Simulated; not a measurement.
# V_Zn (0) in a 54-atom cell of ZnS (F-43m)

Wanted: the geometry of V_Zn at charge 0 in ZnS (F-43m), and the states that it brings. We take a cell of 54 host atoms with 1 Zn taken out.

Main program and level: unnamed code; plane-wave PAW DFT, r2SCAN; relaxation and single points of a defect supercell.

### 1. The structure

The cell holds 53 atoms: 26 Zn and 27 S. Its edges and angles: a = 11.778 Å, b = 11.778 Å, c = 11.778 Å, α = 60.0°, β = 60.0°, γ = 60.0°. It derives from ZnS (space group F-43m). Nearest the centre at fractional (0.667, 0.333, 0.667): S22 at 2.40 Å, S28 at 2.40 Å, S24 at 2.40 Å, S40 at 2.40 Å, Zn37 at 3.93 Å, Zn35 at 3.93 Å, Zn41 at 3.93 Å, Zn29 at 3.93 Å.

As a file:

```xyz
53
Lattice="0.0000 8.3280 8.3280 8.3280 0.0000 8.3280 8.3280 8.3280 0.0000" Properties=species:S:1:pos:R:3 pbc="T T T"
Zn    0.0000    0.0000    0.0000
S     4.1640    4.1640    4.1640
Zn    2.7760    2.7760    0.0000
S     6.9400    6.9400    4.1640
Zn    5.5520    5.5520    0.0000
S     9.7161    9.7161    4.1640
Zn    2.7760    0.0000    2.7760
S     6.9400    4.1640    6.9400
Zn    5.5520    2.7760    2.7760
S     9.7161    6.9400    6.9400
Zn    8.3280    5.5520    2.7760
S    12.4921    9.7161    6.9400
Zn    5.5520    0.0000    5.5520
S     9.7161    4.1640    9.7161
Zn    8.3280    2.7760    5.5520
S    12.4921    6.9400    9.7161
Zn   11.1041    5.5520    5.5520
S    15.2681    9.7161    9.7161
Zn    0.0000    2.7760    2.7760
S     4.1640    6.9400    6.9400
Zn    2.7760    5.5520    2.7760
S     6.9400    9.7161    6.9400
Zn    5.5520    8.3280    2.7760
S     9.7161   12.4921    6.9400
Zn    2.7760    2.7760    5.5520
S     6.9400    6.9400    9.7161
Zn    5.5520    5.5520    5.5520
S     9.7161    9.7161    9.7161
Zn    8.3280    8.3280    5.5520
S    12.4921   12.4921    9.7161
Zn    5.5520    2.7760    8.3280
S     9.7161    6.9400   12.4921
Zn    8.3280    5.5520    8.3280
S    12.4921    9.7161   12.4921
Zn   11.1041    8.3280    8.3280
S    15.2681   12.4921   12.4921
Zn    0.0000    5.5520    5.5520
S     4.1640    9.7161    9.7161
Zn    2.7760    8.3280    5.5520
S     6.9400   12.4921    9.7161
Zn    5.5520   11.1041    5.5520
S     9.7161   15.2681    9.7161
Zn    2.7760    5.5520    8.3280
S     6.9400    9.7161   12.4921
Zn    5.5520    8.3280    8.3280
S     9.7161   12.4921   12.4921
S    12.4921   15.2681   12.4921
Zn    5.5520    5.5520   11.1041
S     9.7161    9.7161   15.2681
Zn    8.3280    8.3280   11.1041
S    12.4921   12.4921   15.2681
Zn   11.1041   11.1041   11.1041
S    15.2681   15.2681   15.2681
```

The host's dielectric constants go in as inputs: 6.09 for the electrons alone, 9.21 with the ions, computed on the host (DFPT, PBEsol, on the r2SCAN cell), and a cell off the functional's own equilibrium shifts the ionic part.

The relaxed host is scaled by +3.0 % along all axes; the dielectric constants are those of the unstrained host.

The cell's shortest repeat is 11.8 Å.

Spin is on, and the cell's moment is fixed at 2 μB.

### 2. Relaxation, r2SCAN

Each atom starts 0.05 Å or so off its site in a random direction: a symmetric start keeps its symmetry, and would miss off-centre moves and Jahn–Teller distortions. Forces are taken at one point at (¼, ¼, ¼). The moment is locked at 2 μB to get this spin state; other moments, where tried, are runs of their own.

q0_M2.relax/input.yaml

```yaml
crystal:
  lattice:
    - [0.0, 2.77601606, 2.77601606]
    - [2.77601606, 0.0, 2.77601606]
    - [2.77601606, 2.77601606, 0.0]
  atoms:
    - { symbol: Zn, position: [0.0, 0.0, 0.0] }
    - { symbol: S, position: [0.75, 0.75, 0.75] }
  supercell: [3, 3, 3]
  defects: [{ vacancy: 46 }]
basis:
  ecutwfc: 500
  xc_grid: 2
hamiltonian:
  xc: r2scan
  pseudopotentials: { kind: paw, paw: { folder: soft_1 } }
kpoints:
  mp_grid: { grid: [1, 1, 1], shift: [0.25, 0.25, 0.25] }
magnetization:
  spin_polarized: true
  initial_magnetization: 2
  spin_locking: { lock_magnetization: hard }
scf:
  occupations: { method: fixed }
  max_iter: 100
output:
  forces: true
  charged_corrections: { epsilon: 6.09, static_epsilon: 9.21 }
relax:
  f_tol: 0.02
  max_steps: 80
  random_displacement: { amplitude: 0.05, seed: 7406 }
checkpoint:
  write: "../q0_M2.relax.run"
  compress: false
  write_wavefunctions: true
  write_every: 100000
```

Command:

```sh
> dft run input.yaml --threads 4 --pin off --max-ram 15073MiB --backend cpu --events-out ev --progress --plain --runs-dir out
```

Numbers of over 12 decimals in the logs are rounded to 6 here.

The log of the run:

```text
[... repeated set-up lines and file paths are left out, and long positions are rounded to six places ...]
Warning: This run holds its total moment fixed (magnetization.spin_locking.lock_magnetization: hard) and mixes its density by anderson or broyden (scf.mixing.algorithm, typed or taken by auto). [...]
Engine: dft, aarch64-unknown-linux-gnu
Pseudopotentials: kind: paw
Pseudopotential: Zn, paw, valence charge 12, recommended cutoff 500 eV (meta_gga), soft_1/Zn.paw
Pseudopotential: S, paw, valence charge 6, recommended cutoff 500 eV (meta_gga), soft_1/S.paw
Functional definition: r2SCAN
  parameter k0 = 0.174
  parameter k1 = 0.065
  parameter a1 = 4.9479
  exchange = r2scan_x(k0 = k0, k1 = k1, a1 = a1)
  correlation = r2scan_c
Crystal: 53 atoms, lattice volume = 1155.207 Å³
Basis set: ecut = 500 eV, 29363 PW (Γ), exchange–correlation on 180×180×180 points (8 copies of the dense FFT grid, shifted against one another)
Bands: 291, of which v1, the nominal top of the filled ones, is band 237 counted from 1 (236 counted from 0)
Symmetry: 1 space group operations
k-points: 1
Non-local potential: Zn, projectors of the file, l = 0: 2, l = 1: 2, l = 2: 3, l = 3: 1
Non-local potential: S, projectors of the file, l = 0: 2, l = 1: 2, l = 2: 1
PAW form: soft (Blöchl's): semilocal exchange-correlation on the pseudo side does not see the compensation charge
PAW frozen core: Zn, regenerated for the run's functional (the file was generated under x = pbe(κ = 0.804, μ = 0.219515), c = pbe(β = 0.066725))
PAW frozen core: S, regenerated for the run's functional (the file was generated under x = pbe(κ = 0.804, μ = 0.219515), c = pbe(β = 0.066725))
PAW one-centre angular grid: Zn, 590 points (default); XC on 160 Gauss nodes
PAW one-centre angular grid: S, 302 points (default); XC on 160 Gauss nodes
Initial density: superposition of atomic densities (chi_scale 0.1, normalization cell, long waves kept (reshape's long-wave potential 0.17 eV rms))
Starting moments: Σ|m| = 2 μB on 53 of 53 sites
Initial wavefunctions: pseudopotential atomic-orbital guess
Functional: x = r2scan, c = r2scan; τ floored in thin density (d = 2e-4 eV/Å³)
SCF iter   1: F=—  HF=-110969.801131 eV  |F-HF|=—  |Δ(HF+E_count)|=         —  Δρ=2.88e-2 (↑2.47e-2 ↓2.88e-2)  dr2=1.76e1  dr2_τ=9.15e-2  dr2_m=2.30e-1  M=2.000 μB ∫|m|=2.086 μB  β_m=1.20  ethr=3.10e-3  ⟨swp⟩=5.0  Hψ=2615  notcnv=0  defer=95
preconditioner: auto → Resta (q_TF=auto, 2.352 Å⁻¹)  ε∞=5.4  [insulator: Δε(μ)=0.172 eV  Ē_g=11.403 eV  n_scr=258 (ndim 8)  ℏωp=23.8 eV  f_vac=0.007  ε∞_Penn≈5.4]
spin=Collinear: Resta preconditioning applied to the charge; magnetization (m = ρ↑ − ρ↓) channel mixes plain (no charge-response kernel on spin).
SCF iter   2: F=—  HF=-110968.352778 eV  |F-HF|=—  |Δ(HF+E_count)|=    1.45e0  Δρ=1.52e-2 (↑1.52e-2 ↓1.48e-2)  dr2=6.87e0  dr2_τ=1.27e-2  dr2_m=8.39e-3  M=2.000 μB ∫|m|=2.298 μB  β_m=1.20  ethr=3.10e-3  ⟨swp⟩=3.0  Hψ=1073  notcnv=0  defer=99  κ⁻¹=1.0e0(r=1)
SCF iter   3: F=—  HF=-110968.193406 eV  |F-HF|=—  |Δ(HF+E_count)|=   1.59e-1  Δρ=5.73e-3 (↑5.64e-3 ↓5.73e-3)  dr2=1.23e0  dr2_τ=5.26e-3  dr2_m=1.67e-2  M=2.000 μB ∫|m|=2.349 μB  β_m=1.20  ethr=1.45e-3  ⟨swp⟩=3.0  Hψ=1010  notcnv=0  defer=103  κ⁻¹=7.3e-2(r=2)
SCF iter   4: F=—  HF=-110968.367880 eV  |F-HF|=—  |Δ(HF+E_count)|=   1.74e-1  Δρ=8.87e-3 (↑2.86e-3 ↓8.87e-3)  dr2=3.20e0  dr2_τ=1.48e-2  dr2_m=1.73e-1  M=2.000 μB ∫|m|=2.335 μB  β_m=1.20  ethr=2.60e-4  ⟨swp⟩=3.0  Hψ=1014  notcnv=0  defer=104  κ⁻¹=4.0e-2(r=3)
SCF iter   5: F=—  HF=-110968.364658 eV  |F-HF|=—  |Δ(HF+E_count)|=   3.22e-3  Δρ=9.01e-3 (↑2.84e-3 ↓9.01e-3)  dr2=3.25e0  dr2_τ=1.55e-2  dr2_m=1.83e-1  M=2.000 μB ∫|m|=2.341 μB  β_m=1.20  ethr=2.60e-4  ⟨swp⟩=1.0  Hψ=487  notcnv=0  defer=102  κ⁻¹=1.9e-5(r=4)
SCF iter   6: F=—  HF=-110968.234000 eV  |F-HF|=—  |Δ(HF+E_count)|=   1.31e-1  Δρ=6.35e-3 (↑2.56e-3 ↓6.35e-3)  dr2=1.59e0  dr2_τ=6.25e-3  dr2_m=8.37e-2  M=2.000 μB ∫|m|=2.268 μB  β_m=1.20  ethr=2.60e-4  ⟨swp⟩=2.0  Hψ=914  notcnv=0  defer=103  κ⁻¹=1.4e-5(r=5)
SCF iter   7: F=—  HF=-110968.290070 eV  |F-HF|=—  |Δ(HF+E_count)|=   5.61e-2  Δρ=5.29e-3 (↑1.80e-3 ↓5.29e-3)  dr2=8.95e-1  dr2_τ=6.49e-3  dr2_m=7.72e-2  M=2.000 μB ∫|m|=2.295 μB  β_m=1.20  ethr=2.60e-4  ⟨swp⟩=2.5  Hψ=1006  notcnv=0  defer=104  κ⁻¹=1.1e-5(r=6)
SCF iter   8: F=—  HF=-110968.357239 eV  |F-HF|=—  |Δ(HF+E_count)|=   6.72e-2  Δρ=4.84e-3 (↑1.34e-3 ↓4.84e-3)  dr2=8.75e-1  dr2_τ=5.26e-3  dr2_m=5.70e-2  M=2.000 μB ∫|m|=2.279 μB  β_m=1.20  ethr=1.89e-4  ⟨swp⟩=1.5  Hψ=779  notcnv=0  defer=103  κ⁻¹=1.1e-5(r=7)
SCF iter   9: F=—  HF=-110968.352858 eV  |F-HF|=—  |Δ(HF+E_count)|=   4.38e-3  Δρ=4.80e-3 (↑9.88e-4 ↓4.80e-3)  dr2=8.11e-1  dr2_τ=4.98e-3  dr2_m=6.17e-2  M=2.000 μB ∫|m|=2.280 μB  β_m=1.20  ethr=1.85e-4  ⟨swp⟩=2.0  Hψ=490  notcnv=0  defer=97  κ⁻¹=1.1e-5(r=8)
SCF iter  10: F=—  HF=-110968.349413 eV  |F-HF|=—  |Δ(HF+E_count)|=   3.45e-3  Δρ=3.72e-3 (↑6.04e-4 ↓3.72e-3)  dr2=5.05e-1  dr2_τ=3.01e-3  dr2_m=3.62e-2  M=2.000 μB ∫|m|=2.282 μB  β_m=1.20  ethr=1.71e-4  ⟨swp⟩=2.0  Hψ=707  notcnv=0  defer=99  κ⁻¹=1.1e-5(r=8)
SCF iter  11: F=—  HF=-110968.330800 eV  |F-HF|=—  |Δ(HF+E_count)|=   1.86e-2  Δρ=2.79e-3 (↑4.66e-4 ↓2.79e-3)  dr2=2.90e-1  dr2_τ=1.65e-3  dr2_m=2.00e-2  M=2.000 μB ∫|m|=2.275 μB  β_m=1.20  ethr=1.07e-4  ⟨swp⟩=2.5  Hψ=913  notcnv=0  defer=100  κ⁻¹=1.2e-5(r=8)
SCF iter  12: F=—  HF=-110968.311773 eV  |F-HF|=—  |Δ(HF+E_count)|=   1.90e-2  Δρ=1.58e-3 (↑3.89e-4 ↓1.58e-3)  dr2=9.50e-2  dr2_τ=5.23e-4  dr2_m=6.11e-3  M=2.000 μB ∫|m|=2.273 μB  β_m=1.20  ethr=6.12e-5  ⟨swp⟩=2.5  Hψ=986  notcnv=0  defer=104  κ⁻¹=2.4e-5(r=8)
SCF iter  13: F=—  HF=-110968.343916 eV  |F-HF|=—  |Δ(HF+E_count)|=   3.21e-2  Δρ=7.59e-3 (↑3.13e-4 ↓7.59e-3)  dr2=2.06e0  dr2_τ=1.14e-2  dr2_m=1.53e-1  M=2.000 μB ∫|m|=2.313 μB  β_m=1.20  ethr=2.00e-5  ⟨swp⟩=3.0  Hψ=1214  notcnv=0  defer=104  κ⁻¹=9.2e-5(r=8)
SCF iter  14: F=—  HF=-110968.313722 eV  |F-HF|=—  |Δ(HF+E_count)|=   3.02e-2  Δρ=1.80e-3 (↑2.70e-4 ↓1.80e-3)  dr2=1.21e-1  dr2_τ=6.36e-4  dr2_m=8.36e-3  M=2.000 μB ∫|m|=2.275 μB  β_m=1.20  ethr=2.00e-5  ⟨swp⟩=3.0  Hψ=1206  notcnv=0  defer=104  κ⁻¹=6.5e-5(r=8)
SCF iter  15: F=—  HF=-110968.313220 eV  |F-HF|=—  |Δ(HF+E_count)|=   5.02e-4  Δρ=1.85e-3 (↑1.92e-4 ↓1.85e-3)  dr2=1.24e-1  dr2_τ=6.67e-4  dr2_m=8.99e-3  M=2.000 μB ∫|m|=2.275 μB  β_m=1.20  ethr=2.00e-5  ⟨swp⟩=1.5  Hψ=489  notcnv=0  defer=101  κ⁻¹=5.5e-5(r=8)
[...]
relax step   4: F+E_penalty+E_count = -110968.97404217 eV  Δ(F+E_penalty+E_count) = -1.091e-2 eV  max|allowed force component| = 1.648e-1 eV/Å  Δτ_max = 0.0738 Å  (14 SCF iters, dr2 threshold 1.21e-6 eV, accepted)
relax step   5: F+E_penalty+E_count = -110968.98375300 eV  Δ(F+E_penalty+E_count) = -9.711e-3 eV  max|allowed force component| = 1.383e-2 eV/Å  Δτ_max = 0.0320 Å  (11 SCF iters, dr2 threshold 2.17e-6 eV, accepted)
iter 1 solved again at ethr=1.19e-10 eV; its pass at ethr=3.10e-3 eV (dr2=5.66e-7 eV) is discarded
SCF iter   1: F=—  HF=-110968.983753 eV  |F-HF|=—  |Δ(HF+E_count)|=         —  Δρ=3.80e-6 (↑3.80e-6 ↓3.54e-6)  dr2=5.65e-7  dr2_τ=2.49e-9  dr2_m=8.18e-9  M=2.000 μB ∫|m|=2.309 μB  β_m=1.20  ethr=1.19e-10  ⟨swp⟩=1.0  Hψ=1490  notcnv=0  defer=95
SCF iter   2: F=—  HF=-110968.983753 eV  |F-HF|=—  |Δ(HF+E_count)|=   1.09e-7  Δρ=2.76e-6 (↑2.71e-6 ↓2.76e-6)  dr2=3.46e-7  dr2_τ=1.19e-9  dr2_m=2.12e-9  M=2.000 μB ∫|m|=2.309 μB  β_m=1.20  ethr=1.19e-10  ⟨swp⟩=2.0  Hψ=781  notcnv=0  defer=95  κ⁻¹=1.0e0(r=1)
SCF iter   3: F=—  HF=-110968.983753 eV  |F-HF|=—  |Δ(HF+E_count)|=   2.15e-7  Δρ=1.93e-6 (↑1.59e-6 ↓1.93e-6)  dr2=2.34e-7  dr2_τ=4.36e-10  dr2_m=1.91e-9  M=2.000 μB ∫|m|=2.309 μB  β_m=1.20  ethr=7.29e-11  ⟨swp⟩=2.0  Hψ=912  notcnv=0  defer=95  κ⁻¹=5.0e-2(r=2)
SCF iter   4: F=—  HF=-110968.983753 eV  |F-HF|=—  |Δ(HF+E_count)|=   1.62e-8  Δρ=1.35e-6 (↑1.35e-6 ↓1.30e-6)  dr2=1.24e-7  dr2_τ=2.73e-10  dr2_m=4.57e-10  M=2.000 μB ∫|m|=2.309 μB  β_m=1.20  ethr=4.94e-11  ⟨swp⟩=2.0  Hψ=934  notcnv=0  defer=95  κ⁻¹=4.8e-2(r=3)
SCF iter   5: F=—  HF=-110968.983753 eV  |F-HF|=—  |Δ(HF+E_count)|=   6.84e-8  Δρ=2.11e-6 (↑5.04e-7 ↓2.11e-6)  dr2=1.58e-7  dr2_τ=1.23e-9  dr2_m=1.18e-8  M=2.000 μB ∫|m|=2.309 μB  β_m=1.20  ethr=2.11e-11  ⟨swp⟩=4.0  Hψ=1988  notcnv=0  κ⁻¹=5.3e-3(r=4)
SCF iter   6: F=—  HF=-110968.983753 eV  |F-HF|=—  |Δ(HF+E_count)|=   1.78e-8  Δρ=9.85e-7 (↑4.81e-7 ↓9.85e-7)  dr2=4.00e-8  dr2_τ=2.22e-10  dr2_m=2.00e-9  M=2.000 μB ∫|m|=2.309 μB  β_m=1.20  ethr=2.11e-11  ⟨swp⟩=2.0  Hψ=1752  notcnv=0  κ⁻¹=2.6e-3(r=5)
SCF iter   7: F=-110968.983753 eV  HF=-110968.983753 eV  |F-HF|=1.14e-8  |Δ(HF+E_count)|=   1.64e-9  Δρ=3.80e-7 (↑3.80e-7 ↓3.80e-7)  dr2=6.38e-9  dr2_τ=2.38e-11  dr2_m=1.23e-10  M=2.000 μB ∫|m|=2.309 μB  ethr=8.44e-12  ⟨swp⟩=3.5  Hψ=1533  notcnv=0
SCF 6 converged in 7 iterations: F = -110968.983753 eV  dr2 = 6.38e-9
relax step   6: F+E_penalty+E_count = -110968.98375320 eV  Δ(F+E_penalty+E_count) = -1.955e-7 eV  max|allowed force component| = 1.389e-2 eV/Å  Δτ_max = 0.0000 Å  (7 SCF iters, accepted)
NSCF: frozen V_eff on 1 k-points
the band table was solved once a step of the walk had ended and its energy, with any forces and stress, was formed, with the checks that follow a solve (2579 applications of the Hamiltonian). They found nothing against the state; [...]
iter 1 solved again at ethr=1.35e-12 eV; its pass at ethr=3.10e-3 eV (dr2=6.40e-9 eV) is discarded
SCF iter   1: F=—  HF=-110968.983753 eV  |F-HF|=—  |Δ(HF+E_count)|=         —  Δρ=3.80e-7 (↑3.79e-7 ↓3.80e-7)  dr2=6.38e-9  dr2_τ=2.38e-11  dr2_m=1.21e-10  M=2.000 μB ∫|m|=2.309 μB  β_m=1.20  ethr=1.35e-12  ⟨swp⟩=2.0  Hψ=1970  notcnv=0
SCF iter   2: F=-110968.983753 eV  HF=-110968.983753 eV  |F-HF|=6.40e-10  |Δ(HF+E_count)|=   9.20e-9  Δρ=2.85e-7 (↑2.76e-7 ↓2.85e-7)  dr2=4.39e-9  dr2_τ=1.02e-11  dr2_m=2.45e-11  M=2.000 μB ∫|m|=2.309 μB  ethr=1.35e-12  ⟨swp⟩=3.0  Hψ=1101  notcnv=0
SCF 7 converged in 2 iterations: F = -110968.983753 eV  dr2 = 4.39e-9
NSCF: frozen V_eff on 1 k-points
the band table was solved once a step of the walk had ended and its energy, with any forces and stress, was formed, with the checks that follow a solve (1811 applications of the Hamiltonian). They found nothing against the state; [...]
SCF converged after 2 iterations
Stability not checked: this state was not tested for a lower state beside it, because the mixer in use, unlike msr1, does not test its closes by its own steps (another_mixer; see scf.mixing.algorithm and scf.lower_state_search)
Magnetization: 2.0000 μB (238.0000 up, 236.0000 down)
Absolute magnetization: 2.3185 μB (∫|ρ↑−ρ↓|, with the PAW one-centre terms)
Spin contamination: 0.0104 ħ² per cell (⟨S²⟩ above its minimum at these occupations)
Per-site moments (μB) at R_I (Å): [(0.000421371, 0.990360), (0.088978, 0.992660), (0.000307957, 0.990200), [... 50 left out ...]
Free energy (F): -110968.983753 eV
Harris-Foulkes:  -110968.983753 eV  (|F-HF|=6.40e-10)
Internal energy: -110968.983753 eV  (E = F + TS)
E sigma→0 (E₀):  -110968.983753 eV
Fermi energy:    4.353523 (↑ 4.242013, ↓ 4.353523) eV
--- Per-component energies (eV) ---
  E_band       = -542.238549
  E_kinetic    = 6586.578461
  E_local      = -61976.864866  (includes V_loc(G=0)·N_el)
  E_nonlocal   = 22427.212676
  E_hartree    = 23782.208365
  E_xc         = -4053.037538
  E_vxc        = -3694.653147  (∫ρ·V_xc dr)
  E_paw        = -66491.538094  (= ΣΔE_a)
  E_vpaw       = -11629.051719  (= ΣTr[D̂ρ^β])
  E_aug_tail   = 0.001890  (compensation charges beyond the density's cutoff)
  E_vtau       = 180.120468  (kinetic-family band-sum trace: ∫τ·v_τ [+ j·A + Jᵃ·Aᵃ] dr)
  E_ewald      = -31235.832907
  E_core_change = -7.711740  (= ΣΔE_core)
  E_smearing   = -0.000000  (= −TS)
  E_closure    = 0.000000  (closes the sum)
  Σ components = -110968.983753   (vs F -110968.983753, Δ=0.00e0)
--- Forces (eV/Å), atoms counted from 1 ---
  atom   1  Zn    -0.00287304     0.00177461    -0.00386588
  atom   2  S     -0.00131168     0.00708551     0.00586148
  [... 8 atoms left out ...]
  atom  11  Zn    -0.00501647    -0.00215205     0.00109142
  [... 10 atoms left out ...]
  atom  22  S      0.01046570     0.01032049     0.00525864
  [... 1 atom left out ...]
  atom  24  S      0.00061650    -0.00103756    -0.00861679
  atom  25  Zn     0.00543373    -0.00122607    -0.00073253
  [... 2 atoms left out ...]
  atom  28  S     -0.00168003     0.00204129    -0.00784174
  [... 6 atoms left out ...]
  atom  35  Zn     0.00275658     0.00171557     0.00223218
  [... 1 atom left out ...]
  atom  37  Zn    -0.00100094     0.00346072     0.00101845
  [... 2 atoms left out ...]
  atom  40  S      0.00066933    -0.00534033    -0.00446816
  [... 2 atoms left out ...]
  atom  43  Zn     0.00239163     0.00257529     0.00638796
  [... 8 atoms left out ...]
  atom  52  Zn    -0.00283641    -0.00136116     0.00552570
  [... 1 atom left out ...]
  max |Σ_I F_I| component: 1.02e-3 eV/Å
--- Band table (eV) ---
  k-point 0 ↑: bands = ["-8.8648", "-8.5299", "-8.4227", "-8.4185", [... 283 left out ...] "11.3553", "11.5457", "11.6021", "11.6025"]
  k-point 0 ↓: bands = ["-8.7856", "-8.4666", "-8.3028", "-8.3023", [... 283 left out ...] "11.3623", "11.5685", "11.6137", "11.6141"]
--- Relaxed structure (6 steps of the walk, 6 accepted, 0 SCFs on fresh bases) ---
  F+E_penalty+E_count = -110968.98375320 eV   max|allowed force component| = 1.389e-2 eV/Å
  atoms:
    - { symbol: Zn, position: [-0.000481, 0.000195, -0.001209] }
    - { symbol: S, position: [0.250490, 0.249468, 0.249911] }
    [... 8 atoms left out ...]
    - { symbol: Zn, position: [0.003095, 0.332854, 0.665624] }
    [... 10 atoms left out ...]
    - { symbol: S, position: [0.583448, 0.250065, 0.582675] }
    [... 1 atom left out ...]
    - { symbol: S, position: [0.574889, 0.241612, 0.941780] }
    - { symbol: Zn, position: [0.331622, 0.332768, -0.001494] }
    [... 2 atoms left out ...]
    - { symbol: S, position: [0.574541, 0.610188, 0.573848] }
    [... 6 atoms left out ...]
    - { symbol: Zn, position: [0.331243, 0.666058, 0.665568] }
    [... 1 atom left out ...]
    - { symbol: Zn, position: [0.665941, -0.001689, -0.001381] }
    [... 2 atoms left out ...]
    - { symbol: S, position: [0.943561, 0.241222, 0.573921] }
    [... 2 atoms left out ...]
    - { symbol: Zn, position: [0.665849, 0.332617, 0.002545] }
    [... 8 atoms left out ...]
    - { symbol: Zn, position: [0.665874, 0.669870, 0.665634] }
    [... 1 atom left out ...]
```

Elapsed: 14 min, on 4 threads of Arm Neoverse V2, shared host; peak memory 5.1 GiB; 54 min of CPU time.

The steps of the relaxation:

```
step  energy less that of the first step (eV)  largest force component (eV/Å)
   1                                   0.0000                          0.6459
   2                                  -0.4975                          0.4361
   3                                  -0.6547                          0.1231
   4                                  -0.6656                          0.1648
   5                                  -0.6753                          0.0138
   6                                  -0.6753                          0.0139
```

The atoms that moved most (Å, from the sites as typed, ahead of the random displacement, the mean shift of all atoms taken out):

```
atom      dx      dy      dz  length
 S40  -0.148   0.149   0.149   0.258
 S28   0.148  -0.148   0.149   0.257
 S24   0.142   0.143  -0.142   0.247
Zn29  -0.070   0.048   0.047   0.097
Zn45   0.046   0.045  -0.070   0.095
Zn41   0.045  -0.069   0.046   0.095
 Zn9  -0.024  -0.026  -0.012   0.037
Zn50  -0.026  -0.023  -0.011   0.037
```

The largest force component ends at 0.0139 eV/Å, within the tolerance of 0.02 eV/Å. The energy fell by 0.68 eV, counted from the randomly displaced start.

The atoms nearest to the centre after the run:

```
atom  distance (Å)
 S22         2.409
 S24         2.646
 S28         2.662
 S40         2.663
Zn29         3.861
Zn41         3.863
Zn45         3.867
Zn25         3.927
Zn37         3.928
 Zn5         3.934
Zn35         3.935
 Zn9         3.938
Zn50         3.939
Zn43         3.947
Zn52         3.953
Zn11         3.953
```

(Part 1 of 2 ends here.)

[Logs are printed without paths, hosts, clocks, repeated set-up lines and the standing remarks that a program may print on its own settings, such as how far it seeks lower states.]

[Hosts, paths, dates, database ids (printed as entryN), source tags and the programs' standing remarks are cut or masked in the printed files.]

[A defect's name tells the site on which it was built; relaxed atoms can leave that site.]

[For some hosts the program warned that the k-mesh of the response run may be too coarse for force constants and the static dielectric constant; such warnings are not shown here.]
